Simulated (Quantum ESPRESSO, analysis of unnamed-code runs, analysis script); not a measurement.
# Calculated records

**HfO2 (P2_1/c):V_O, transition levels from a 48-atom cell (Quantum ESPRESSO)**

The cell holds 47 atoms: 16 Hf and 31 O. Its edges and angles: a = 9.337 Å, b = 8.349 Å, c = 9.337 Å, α = 110.9°, β = 113.6°, γ = 108.3°. It derives from HfO2 (space group P2_1/c). Nearest the centre at fractional (0.622, 0.464, 0.602): O24 at 2.22 Å, Hf15 at 2.30 Å, O43 at 2.30 Å, Hf3 at 2.32 Å, Hf10 at 2.32 Å, Hf8 at 2.37 Å, O17 at 2.47 Å, O20 at 2.48 Å. The cell carries charge +2.

* method: Quantum ESPRESSO plane-wave DFT, PBEsol, GBRV 1.5 PBEsol potentials; relaxation of all atoms of a defect supercell at fixed charge in a uniform background (and 2 further levels or steps)
* program: Quantum ESPRESSO 7.5 and analysis script
* settings of one run: k points one point (1/4, 1/4, 1/4), cutoff 544.228 eV, 192 bands, potential files O: o_pbesol_v1.2.uspp.F.UPF, Hf: hf_pbesol_v1.uspp.F.UPF, valence O: 6.0, Hf: 12.0 e, potential kinds O: us, Hf: us, strain -0.0105 linear, eps taken at zero strain, pp set GBRV 1.5 PBEsol, ecut scale 0.9, cell from relaxed with Quantum ESPRESSO at this level in an earlier run
* cost: 3 runs, 19 min in all on 4 MPI ranks of Arm Neoverse V1, shared host (the runs of this entry)
* notes: The cell carries charge +2 in a uniform background. The program’s warnings: negative rho. Keep in mind: one k-point off the zone centre stands for the whole zone; periodic copies of the defect are only 8.3 Å apart; the host was not tested for a distortion of lower energy; PBEsol makes the gap too small and tends to spread out bound carriers; spin–orbit coupling, which can matter with heavy atoms, is left out.
* gap of the host: 4.07 eV
* level (plus 2/plus 1): 2.21 eV above the valence top
* level (plus 1/0): 2.53 eV above the valence top
* formation energy at charge plus 2, Fermi level at the valence top, the exchanged atoms from their elements: 1.76 eV
* formation energy at charge plus 1, Fermi level at the valence top, the exchanged atoms from their elements: 3.97 eV
* formation energy at charge 0, Fermi level at the valence top, the exchanged atoms from their elements: 6.50 eV

With Quantum ESPRESSO, V_O has (+2/+1) at 2.21 and (+1/0) at 2.53 eV above the valence top, in a gap of 4.07 eV (charges 0 to +2 were run). The largest correction, 0.152 eV at charge +2, is 0.591 eV from the point charge and -0.439 eV from the shift.

[Hosts, paths, dates, database ids (printed as entryN), source tags and the programs' standing remarks are cut or masked in the printed files.]
